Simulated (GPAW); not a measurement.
# BP: converging an optical spectrum

Which mesh, basis and number of bands does the spectrum of BP need?

Program: GPAW 26.7.0. Level of theory: DFT, PBE, plane-wave PAW (GPAW data sets), scalar-relativistic, RPA, optical limit. Results are calculated unless marked as measured.

Report form: the programs' logs are mostly left out.

### Step 1. The structure

It takes space group F-43m (No. 216, cubic). The conventional cell has a = 4.538 Å, b = 4.538 Å, c = 4.538 Å, α = 90.00°, β = 90.00°, γ = 90.00°. Nearest to P lie 4 B at 1.97 Å. Nearest to B lie 4 P at 1.97 Å. Farther neighbours are not listed.

Coordinates:

```cif
data_structure
_symmetry_space_group_name_H-M 'P 1'
_symmetry_Int_Tables_number 1
_cell_length_a 3.2089
_cell_length_b 3.2089
_cell_length_c 3.2089
_cell_angle_alpha 60.000
_cell_angle_beta 60.000
_cell_angle_gamma 60.000
_cell_volume 23.36
loop_
_atom_site_label
_atom_site_type_symbol
_atom_site_fract_x
_atom_site_fract_y
_atom_site_fract_z
_atom_site_occupancy
P1 P 0.75000 0.75000 0.75000 1
B2 B 0.00000 0.00000 0.00000 1
```

### Step 2. Ground state

The self-consistent density comes first; it also tells whether there is a gap, which decides the occupations and the need for a Drude term.

Contents of gs.py:

```python
from ase import Atoms
from ase.dft.bandgap import bandgap
from gpaw import GPAW, PW, FermiDirac

atoms = Atoms(['P', 'B'],
              cell=[[0.000000000000, 2.269000000000, 2.269000000000],
                    [2.269000000000, 0.000000000000, 2.269000000000],
                    [2.269000000000, 2.269000000000, 0.000000000000]],
              scaled_positions=[[0.750000000000, 0.750000000000, 0.750000000000],
                                [0.000000000000, 0.000000000000, 0.000000000000]],
              pbc=[True, True, True])
atoms.calc = GPAW(mode=PW(500), xc='PBE', kpts={'size': (8, 8, 8), 'gamma': True},
                  occupations=FermiDirac(0.05), maxiter=150, txt='gs.txt')
print('energy (eV)', atoms.get_potential_energy())
print('Fermi level (eV)', atoms.calc.get_fermi_level())
print('valence electrons', atoms.calc.get_number_of_electrons())
print('gap (eV)', bandgap(atoms.calc, output=None)[0])
print('direct gap (eV)', bandgap(atoms.calc, direct=True, output=None)[0])
atoms.calc.write('gs.gpw')
```

Launch:

```bash
$ OMP_NUM_THREADS=1 python gs.py
```

Run time: 3.6 s. Hardware: 1 thread of Arm Neoverse V2, shared host; peak memory 0.12 GiB.

There is a gap, 1.28 eV on this mesh (points off the mesh can give less), so no carriers' term is needed.

### Step 3. Bands for the response

At the fixed density, many empty bands are solved on the mesh of the response, since the spectrum sums over them.

Contents of nscf.py:

```python
from ase.dft.bandgap import bandgap
from gpaw import GPAW, FermiDirac

calc = GPAW('gs.gpw').fixed_density(kpts={'size': (13, 13, 13), 'gamma': True}, nbands=31, convergence={'bands': 25},
                                    occupations=FermiDirac(0.001), txt='nscf.txt')
print('gap (eV)', bandgap(calc, output=None)[0])
print('direct gap (eV)', bandgap(calc, direct=True, output=None)[0])
print('top band over the Fermi level (eV)', min(calc.get_eigenvalues(kpt=k)[24] for k in range(len(calc.get_ibz_k_points()))) - calc.get_fermi_level())
calc.write('full.gpw', mode='all')
```

Launch:

```bash
$ OMP_NUM_THREADS=1 python nscf.py
```

Run time: 28 s. Hardware: 1 thread; peak memory 0.16 GiB.

### Step 4. Dielectric function, RPA

Local fields let the induced charge screen the field inside the cell, which as a rule lowers ε, most along directions where the density is uneven.

Contents of df.py:

```python
from gpaw.response.df import DielectricFunction

df = DielectricFunction('full.gpw', frequencies={'type': 'nonlinear', 'domega0': 0.03, 'omega2': 8},
                        ecut=60,
                        eta=0.15,
                        nbands=25,
                        txt='df.txt')
for direction in ['x']:
    df.get_dielectric_function(xc='RPA', direction=direction, filename=f'df_{direction}.csv')
```

Launch:

```bash
$ OMP_NUM_THREADS=1 python df.py
```

Wall time 3.9 s (1 thread); peak memory 0.21 GiB.

The Im ε, E ∥ x has structure finer than the step of the table below, so its rows give means over 0.5 eV, whole bins alone (the curve runs from 0 to 15.0 eV). Peaks (eV: height): 5.77: 29.0, 6.66: 23.9.

Values under the direct gap are tails of Lorentzian lines. Table of Im ε, E ∥ x by photon energy; means over each step:

| photon energy (eV) | Im ε, E ∥ x |
| --- | --- |
| 0.5 | 0.0343 |
| 1.0 | 0.0726 |
| 1.5 | 0.120 |
| 2.0 | 0.188 |
| 2.5 | 0.304 |
| 3.0 | 0.603 |
| 3.5 | 2.11 |
| 4.0 | 4.71 |
| 4.5 | 7.05 |
| 5.0 | 10.1 |
| 5.5 | 21.0 |
| 6.0 | 21.8 |
| 6.5 | 20.9 |
| 7.0 | 14.9 |
| 7.5 | 8.52 |
| 8.0 | 5.59 |
| 8.5 | 5.37 |
| 9.0 | 6.14 |
| 9.5 | 4.82 |
| 10.0 | 3.24 |
| 10.5 | 2.07 |
| 11.0 | 2.16 |
| 11.5 | 2.23 |
| 12.0 | 2.24 |
| 12.5 | 1.63 |
| 13.0 | 1.29 |
| 13.5 | 1.16 |
| 14.0 | 1.12 |
| 14.5 | 1.02 |

### Step 5. K-mesh of the sum at mesh points

A plain sum over mesh points converges slowly, because sharp features of the joint density of states are sampled at few places.

df.py, as its differences from that of step 4:

```diff
@@ -5,3 +5,3 @@
                         eta=0.15,
-                        nbands=25,
+                        nbands=19,
                         txt='df.txt')
```

Each run of this series follows a band step on its own mesh, and only the first axis is run.

| k-mesh of the sum at mesh points | electronic dielectric constant ε∞, mean over x, y and z (by symmetry where fewer were run) | against the last (%) | curve against the last (%) | time | memory (GiB) |
| --- | --- | --- | --- | --- | --- |
| 5×5×5 | 10.99 | +24.44 | 62.2 | 4.9 s | 0.2 |
| 7×7×7 | 9.4 | +6.46 | 41.1 | 7.4 s | 0.2 |
| 9×9×9 | 8.965 | +1.54 | 33.7 | 11 s | 0.2 |
| 13×13×13 | 8.829 | +0.00 | 0.0 | 32 s | 0.21 |

The curve's departure is the area between Im ε of a run and of the last, over the area under the last, as far as both reach. Times are for 1 thread of Arm Neoverse V2, shared host, the bands' step included.

The Im ε has structure finer than the step of the table below, so its rows give means over 0.5 eV, whole bins alone (the curve runs from 0 to 15.0 eV). Peaks (eV: height): 5×5×5 5.77: 66.2; 9×9×9 5.77: 36.7, 7.91: 15.1; 13×13×13 5.77: 29.0, 6.66: 23.9.

The runs together. The Im ε by photon energy; means over each step:

| photon energy (eV) | 5×5×5 | 9×9×9 | 13×13×13 |
| --- | --- | --- | --- |
| 0.5 | 0.0523 | 0.0357 | 0.0343 |
| 1.0 | 0.112 | 0.0758 | 0.0726 |
| 1.5 | 0.191 | 0.126 | 0.120 |
| 2.0 | 0.314 | 0.198 | 0.188 |
| 2.5 | 0.573 | 0.325 | 0.304 |
| 3.0 | 1.88 | 0.718 | 0.603 |
| 3.5 | 5.76 | 2.06 | 2.11 |
| 4.0 | 4.52 | 4.97 | 4.71 |
| 4.5 | 10.1 | 7.78 | 7.05 |
| 5.0 | 17.9 | 11.3 | 10.1 |
| 5.5 | 42.0 | 25.4 | 21.0 |
| 6.0 | 36.4 | 23.3 | 21.8 |
| 6.5 | 16.9 | 10.5 | 20.9 |
| 7.0 | 3.90 | 9.40 | 14.9 |
| 7.5 | 2.69 | 13.1 | 8.52 |
| 8.0 | 2.63 | 13.6 | 5.59 |
| 8.5 | 2.71 | 6.71 | 5.37 |
| 9.0 | 4.14 | 3.35 | 6.14 |
| 9.5 | 3.73 | 2.37 | 4.82 |
| 10.0 | 2.67 | 2.53 | 3.24 |
| 10.5 | 3.83 | 2.43 | 2.07 |
| 11.0 | 4.82 | 2.70 | 2.16 |
| 11.5 | 4.88 | 2.52 | 2.23 |
| 12.0 | 2.38 | 2.47 | 2.24 |
| 12.5 | 2.14 | 1.51 | 1.63 |
| 13.0 | 1.06 | 1.27 | 1.29 |
| 13.5 | 0.736 | 1.32 | 1.16 |
| 14.0 | 0.674 | 1.11 | 1.12 |
| 14.5 | 0.757 | 0.885 | 1.02 |

The last two runs still differ by 1.5 %, so the k-mesh of the sum at mesh points isn't converged to 1 % within this series. The curve still moves by 34 % between the last two runs.

### Step 6. Number of bands

Each empty band adds transitions at higher energy and a little to the static response.

df.py, as its differences from that of step 5:

```diff
@@ -5,3 +5,3 @@
                         eta=0.15,
-                        nbands=19,
+                        nbands=6,
                         txt='df.txt')
```

The other runs of the series differ from it in this setting alone.

| number of bands | electronic dielectric constant ε∞, mean over x, y and z (by symmetry where fewer were run) | against the last (%) | main peak (eV) | time | memory (GiB) |
| --- | --- | --- | --- | --- | --- |
| 6 bands | 7.788 | -11.79 | 5.78 | 31 s | 0.2 |
| 7 bands | 8.499 | -3.74 | 5.78 | 31 s | 0.2 |
| 10 bands | 8.777 | -0.59 | 5.78 | 31 s | 0.2 |
| 17 bands | 8.815 | -0.17 | 5.78 | 32 s | 0.21 |
| 25 bands | 8.829 | +0.00 | 5.78 | 32 s | 0.21 |

Times are for 1 thread of Arm Neoverse V2, shared host, the bands' step included.

The runs together. Im ε against photon energy; read off at these points:

| photon energy (eV) | 6 bands | 10 bands | 25 bands |
| --- | --- | --- | --- |
| 0.00 | 0 | 0 | 0 |
| 0.20 | 0.0123 | 0.0134 | 0.0134 |
| 0.40 | 0.0248 | 0.0270 | 0.0271 |
| 0.60 | 0.0378 | 0.0411 | 0.0413 |
| 0.80 | 0.0514 | 0.0559 | 0.0562 |
| 1.00 | 0.0660 | 0.0719 | 0.0722 |
| 1.20 | 0.0820 | 0.0892 | 0.0897 |
| 1.40 | 0.0997 | 0.109 | 0.109 |
| 1.60 | 0.120 | 0.130 | 0.131 |
| 1.80 | 0.143 | 0.156 | 0.156 |
| 2.00 | 0.171 | 0.186 | 0.187 |
| 2.20 | 0.204 | 0.222 | 0.224 |
| 2.40 | 0.246 | 0.269 | 0.270 |
| 2.60 | 0.302 | 0.330 | 0.332 |
| 2.80 | 0.380 | 0.418 | 0.420 |
| 3.00 | 0.504 | 0.559 | 0.562 |
| 3.20 | 0.751 | 0.855 | 0.859 |
| 3.40 | 1.31 | 1.52 | 1.53 |
| 3.60 | 2.25 | 2.45 | 2.46 |
| 3.80 | 4.14 | 4.56 | 4.58 |
| 4.00 | 4.14 | 4.61 | 4.63 |
| 4.20 | 4.51 | 4.81 | 4.83 |
| 4.40 | 4.97 | 5.59 | 5.62 |
| 4.60 | 7.42 | 8.53 | 8.59 |
| 4.80 | 8.14 | 8.86 | 8.91 |
| 5.00 | 9.06 | 9.43 | 9.48 |
| 5.20 | 12.0 | 12.5 | 12.6 |
| 5.40 | 16.2 | 17.2 | 17.4 |
| 5.60 | 23.8 | 24.3 | 24.5 |
| 5.77 | 28.5 | 28.8 | 29.0 |
| 5.80 | 28.4 | 28.7 | 28.8 |
| 6.00 | 20.2 | 20.5 | 20.6 |

From 10 bands on, the result stays within 1 % of the last run, at 96 % of its time.

### Step 7. Local-field cutoff

This series holds local fields. The dielectric matrix grows with this cutoff, and its cost grows faster.

Contents of df.py:

```python
from gpaw.response.df import DielectricFunction

df = DielectricFunction('full.gpw', frequencies={'type': 'nonlinear', 'domega0': 0.03, 'omega2': 8},
                        ecut=10,
                        eta=0.15,
                        nbands=25,
                        txt='df.txt')
for direction in ['x']:
    df.get_dielectric_function(xc='RPA', direction=direction, filename=f'df_{direction}.csv')
```

The other runs of the series differ from it in this setting alone.

| local-field cutoff | electronic dielectric constant ε∞, mean over x, y and z (by symmetry where fewer were run) | against the last (%) | main peak (eV) | curve against the last (%) | time | memory (GiB) |
| --- | --- | --- | --- | --- | --- | --- |
| 10 eV | 9.431 | +9.91 | 5.74 | 13.7 | 32 s | 0.2 |
| 20 eV | 9.431 | +9.91 | 5.74 | 13.7 | 32 s | 0.2 |
| 40 eV | 8.952 | +4.34 | 5.76 | 7.6 | 32 s | 0.2 |
| 60 eV | 8.829 | +2.91 | 5.78 | 4.7 | 32 s | 0.21 |
| 100 eV | 8.596 | +0.18 | 5.79 | 0.3 | 33 s | 0.27 |
| 150 eV | 8.58 | +0.00 | 5.79 | 0.0 | 35 s | 0.48 |

Times are for 1 thread of Arm Neoverse V2, shared host, the bands' step included.

The Im ε has structure finer than the step of the table below, so its rows give means over 0.5 eV, whole bins alone (the curve runs from 0 to 15.0 eV). Peaks (eV: height): 10 eV 5.77: 32.6, 6.60: 25.5; 60 eV 5.77: 29.0, 6.66: 23.9; 150 eV 5.82: 27.3, 6.66: 23.7.

The runs together. Im ε against photon energy; means over each step:

| photon energy (eV) | 10 eV | 60 eV | 150 eV |
| --- | --- | --- | --- |
| 0.5 | 0.0379 | 0.0343 | 0.0325 |
| 1.0 | 0.0804 | 0.0726 | 0.0688 |
| 1.5 | 0.134 | 0.120 | 0.114 |
| 2.0 | 0.209 | 0.188 | 0.178 |
| 2.5 | 0.337 | 0.304 | 0.286 |
| 3.0 | 0.669 | 0.603 | 0.564 |
| 3.5 | 2.33 | 2.11 | 1.96 |
| 4.0 | 5.23 | 4.71 | 4.37 |
| 4.5 | 8.00 | 7.05 | 6.47 |
| 5.0 | 11.8 | 10.1 | 9.30 |
| 5.5 | 24.9 | 21.0 | 19.3 |
| 6.0 | 23.8 | 21.8 | 21.0 |
| 6.5 | 22.7 | 20.9 | 20.3 |
| 7.0 | 14.6 | 14.9 | 15.3 |
| 7.5 | 8.21 | 8.52 | 8.86 |
| 8.0 | 5.66 | 5.59 | 5.68 |
| 8.5 | 5.79 | 5.37 | 5.34 |
| 9.0 | 6.12 | 6.14 | 6.22 |
| 9.5 | 4.58 | 4.82 | 5.05 |
| 10.0 | 3.02 | 3.24 | 3.43 |
| 10.5 | 2.01 | 2.07 | 2.15 |
| 11.0 | 2.18 | 2.16 | 2.19 |
| 11.5 | 2.21 | 2.23 | 2.28 |
| 12.0 | 2.13 | 2.24 | 2.32 |
| 12.5 | 1.48 | 1.63 | 1.72 |
| 13.0 | 1.22 | 1.29 | 1.34 |
| 13.5 | 1.11 | 1.16 | 1.21 |
| 14.0 | 1.05 | 1.12 | 1.15 |
| 14.5 | 0.943 | 1.02 | 1.05 |

From 100 eV on, the result stays within 1 % of the last run, at 94 % of its time. The whole curve is within 5 % from 60 eV on. The first 2 runs hold no local fields at all, since the cutoff lies under the shortest reciprocal vector.

### Step 8. Outcome

| Quantity | Value |
| --- | --- |
| k-mesh of the sum at mesh points | not converged (8.829, 32 s) |
| number of bands | 10 bands (8.777, 31 s) |
| local-field cutoff | 100 eV (8.596, 33 s) |

**Reading.** Settings that hold the static response within 1 %: number of bands: 10 bands; local-field cutoff: 100 eV. Not converged here: k-mesh of the sum at mesh points. The static response is most sensitive to the k-mesh of the sum at mesh points, where the cheapest run is off by 24.4 %. For the whole curve within 5 %: local-field cutoff: 60 eV. Converging each setting alone doesn't prove that they hold together. Convergence concerns the numerics only. Excitons and phonon-assisted transitions are missing; PBE gaps are as a rule too small, which pulls the onset down and ε∞ up. The sum runs over mesh points, so small or evenly spaced maxima can still be ripples of the mesh.

[Machine, clock and banner lines and Python warnings are left out of the logs.]

[Logs are printed without paths, hosts, clocks, repeated set-up lines and the standing remarks that a program may print on its own settings, such as how far it seeks lower states.]

[Hosts, paths, dates, database ids (printed as entryN), source tags and the programs' standing remarks are cut or masked in the printed files.]
